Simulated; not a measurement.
# CrN in F-43m, not its usual structure: which magnetic order is lowest

Does CrN in F-43m, not its usual structure prefer parallel or opposed moments?

Program: an electronic-structure code. Level of theory: PBEsol with U = 3.5 eV on Cr d; plane-wave spin-polarised DFT, collinear, PAW, self-consistent single point; PAW set soft_1. Results are calculated unless marked as measured.

Most raw output is cut from this account.

**1. Starting point**

It takes space group F-43m (No. 216, cubic). The conventional cell has a = 4.400 Å, b = 4.400 Å, c = 4.400 Å, α = 90.00°, β = 90.00°, γ = 90.00°. Nearest to Cr lie 4 N at 1.91 Å. Nearest to N lie 4 Cr at 1.91 Å. Farther neighbours and most contacts between anions are not listed.

**2. Order 1, typed as ferro +**

The density is converged from the given moments; the state reached depends on that start.

All moments start parallel, the simplest order.

Input file input.yaml:

```yaml
crystal:
  lattice:
    - [0.0, 2.19985822, 2.19985822]
    - [2.19985822, 0.0, 2.19985822]
    - [2.19985822, 2.19985822, 0.0]
  atoms:
    - { symbol: Cr, position: [0.25, 0.25, 0.25], spin: 3.0 }
    - { symbol: "N", position: [0.0, 0.0, 0.0] }
magnetization:
  spin_polarized: true
kpoints:
  mp_grid: { grid: [10, 10, 10] }
hamiltonian:
  xc: pbesol
  hubbard: { sites: [{ species: Cr, l: d, u_eff: 3.5 }] }
  pseudopotentials: { kind: paw, paw: { folder: soft_1 }, xc_functional: pbe }
scf:
  occupations: { method: fermi_dirac, width: 0.05 }
checkpoint:
  write: ground.run
  compress: false
  write_wavefunctions: false
  write_every: 100000
```

Run with:

```console
$ dft run input.yaml --threads 4 --pin off --max-ram 8192MiB --backend cpu --events-out ev --progress --plain --runs-dir out
```

The job ended after 4.1 s (4 threads of Arm Neoverse V2, shared host; peak memory 0.31 GiB; 15 s of CPU time).

Site moment by atom:

```
atom  site moment (μB)
 Cr1              2.23
  N2             -0.26
```

The run ends ferromagnetic, with moments up to 2.23 μB.

**3. Start 2: antiferro q=(0,1/2,1/2) +−**

Wavevectors q are in fractions of the reciprocal vectors of the first cell as typed.

Opposed moments come next; the k mesh has the same density, so that energies compare.

To compare like with like, the orbital state of the lowest run so far is carried over.

The cell is doubled to 4 atoms to hold this order.

Input file input.yaml:

```yaml
crystal:
  lattice:
    - [0.0, 2.19985822, 2.19985822]
    - [4.39971644, 0.0, 4.39971644]
    - [4.39971644, 2.19985822, 2.19985822]
  atoms:
    - { symbol: Cr, position: [0.25, 0.0, 0.25], spin: 3.0 }
    - { symbol: Cr, position: [0.25, 0.5, 0.25], spin: -3.0 }
    - { symbol: "N", position: [0.0, 0.0, 0.0] }
    - { symbol: "N", position: [0.0, 0.5, 0.0] }
magnetization:
  spin_polarized: true
kpoints:
  mp_grid: { grid: [10, 5, 10] }
hamiltonian:
  xc: pbesol
  hubbard:
    occupation_matrices:
      a0_more:
        matrix:
          - [0.9319, 0.0, 0.0, 0.0, 0.0]
          - [0.0, 0.6433, 0.0, 0.0, 0.0]
          - [0.0, 0.0, 0.6433, 0.0, 0.0]
          - [0.0, 0.0, 0.0, 0.9319, 0.0]
          - [0.0, 0.0, 0.0, 0.0, 0.6433]
      a0_less:
        matrix:
          - [0.0874, 0.0, 0.0, 0.0, 0.0]
          - [0.0, 0.2452, 0.0, 0.0, 0.0]
          - [0.0, 0.0, 0.2452, 0.0, 0.0]
          - [0.0, 0.0, 0.0, 0.0874, 0.0]
          - [0.0, 0.0, 0.0, 0.0, 0.2452]
    sites:
      - { site: 0, l: d, u_eff: 3.5, starting_ns: [{ spin: up, occupation_matrix: a0_more }, { spin: down, occupation_matrix: a0_less }] }
      - { site: 1, l: d, u_eff: 3.5, starting_ns: [{ spin: up, occupation_matrix: a0_less }, { spin: down, occupation_matrix: a0_more }] }
  pseudopotentials: { kind: paw, paw: { folder: soft_1 }, xc_functional: pbe }
scf:
  occupations: { method: fermi_dirac, width: 0.05 }
  lower_state_search: "off"
checkpoint:
  write: ground.run
  compress: false
  write_wavefunctions: false
  write_every: 100000
```

Elapsed: 2.9 s, on 4 threads; peak memory 0.46 GiB.

Site moment by atom:

| atom | site moment (μB) |
| --- | --- |
| Cr1 | 1.93 |
| Cr2 | -1.93 |
| N3 | 0.00 |
| N4 | 0.00 |

The run ends antiferromagnetic, with moments up to 1.93 μB, 83.5 meV an atom above the first run in free energy.

**4. Order 3, typed as antiferro q=(0,0,1/2) +−**

To compare like with like, the orbital state of the lowest run so far is carried over.

This order needs a doubled cell of 4 atoms.

This run holds the same structure in another cell (b 6.222 → 3.111 Å, c 5.389 → 6.222 Å, α 30.0 → 60.0°, β 54.7 → 60.0°).

input.yaml: that of step 3 with these lines changed.

```diff
@@ -3,9 +3,9 @@
     - [0.0, 2.19985822, 2.19985822]
-    - [4.39971644, 0.0, 4.39971644]
-    - [4.39971644, 2.19985822, 2.19985822]
+    - [2.19985822, 0.0, 2.19985822]
+    - [4.39971644, 4.39971644, 0.0]
   atoms:
-    - { symbol: Cr, position: [0.25, 0.0, 0.25], spin: 3.0 }
-    - { symbol: Cr, position: [0.25, 0.5, 0.25], spin: -3.0 }
+    - { symbol: Cr, position: [0.25, 0.25, 0.125], spin: 3.0 }
+    - { symbol: Cr, position: [0.25, 0.25, 0.625], spin: -3.0 }
     - { symbol: "N", position: [0.0, 0.0, 0.0] }
-    - { symbol: "N", position: [0.0, 0.5, 0.0] }
+    - { symbol: "N", position: [0.0, 0.0, 0.5] }
 magnetization:
@@ -13,3 +13,3 @@
 kpoints:
-  mp_grid: { grid: [10, 5, 10] }
+  mp_grid: { grid: [10, 10, 5] }
 hamiltonian:
```

Run time: 7.1 s. Hardware: 4 threads; peak memory 0.47 GiB.

Site moment by atom:

```
atom  site moment (μB)
 Cr1              2.06
 Cr2             -2.06
  N3             -0.17
  N4              0.17
```

The run ends antiferromagnetic, with moments up to 2.06 μB, 39.6 meV an atom above the first run in free energy.

**5. The states side by side**

Lowest of the starts tried; no proof of the ground state. Ranking, by row:

| typed order | final state | order kept | energy over the lowest (meV an atom) | energy (meV a magnetic atom) | largest moment (μB) | net moment (μB a cell) | atoms |
| --- | --- | --- | --- | --- | --- | --- | --- |
| ferro + | ferromagnetic | yes | 0 | 0 | 2.229 | 2.615 | 2 |
| antiferro q=(0,0,1/2) +- | antiferromagnetic | yes | 39.56 | 79.13 | 2.059 | 0 | 4 |
| antiferro q=(0,1/2,1/2) +- | antiferromagnetic | yes | 83.52 | 167 | 1.935 | 0 | 4 |

**6. Check by the couplings**

Couplings from a run on the lowest state (constrained moments), the nearest shells, then any above a tenth of the largest J:

| pair | distance (Å) | mean J (meV) | range within the shell (meV) |
| --- | --- | --- | --- |
| Cr–Cr | 3.11 | 3.33 | 0 |
| Cr–Cr | 4.40 | 21.0 | 0 |
| Cr–Cr | 5.39 | -4.87 | 0 |
| Cr–Cr | 6.22 | -4.99 | 0 |
| Cr–Cr | 6.96 | -2.76 | 0 |
| Cr–Cr | 7.62 | -3.28 | 0 |
| Cr–Cr | 8.23 | 1.12 | 0 |
| Cr–Cr | 8.80 | -6.15 | 0 |
| Cr–Cr | 9.33 | 1.36 | 1.5 |

With E = −Σ J e·e over ordered pairs, summed pair by pair out to 10.78 Å, the orders cost (meV a magnetic atom):

| typed order | self-consistent | from the couplings |
| --- | --- | --- |
| ferro + | 0.0 | 0.0 |
| antiferro q=(0,0,1/2) +- | 79.1 | 151.1 |
| antiferro q=(0,1/2,1/2) +- | 167.0 | -19.0 |

**7. Summary of results**

```
lowest state found                : ferromagnetic (typed ferro +)
largest site moment in that state : 2.23 μB
net moment a cell in that state   : 2.61 μB
next state                        : antiferromagnetic, 79.1 meV a magnetic atom higher
```

What this shows: Of the runs that finished, the ferromagnetic state from the start «ferro +» lies lowest, with moments up to 2.23 μB, 79 meV a magnetic atom below the next, an antiferromagnetic state. A coupling run on the lowest state with moments reads a negative rotation (-164 meV a cell at q = (0.00, 0.30, 0.30) of its cell, a point of a coarse mesh), so another order, collinear or not, may lie lower; for orders in the ranking the self-consistent energies outweigh this reading. The couplings rank the orders otherwise than the self-consistent runs; why was not tested.

To bear in mind: Only free energies at a smearing of 0.05 eV are compared; with states at the Fermi level the differences shift at zero width. Only 3 distinct collinear end states were compared; further patterns, canted and longer-period orders are not in the ranking. The cell is a computed entry of a database, at its computed volume; whether it is the phase that this substance takes at low temperature was not checked, so the results belong to this structure alone.

[Logs and program files are shortened in this print: banners, set-up blocks, solver, clock and traceback lines can be left out without a mark of their own.]

[Logs are printed without paths, hosts, clocks, repeated set-up lines and the standing remarks that a program may print on its own settings, such as how far it seeks lower states.]

[Hosts, paths, dates, database ids (printed as entryN), source tags and the programs' standing remarks are cut or masked in the printed files.]

[Where a cell is said to come from a database of computed structures, the database is the Materials Project.]
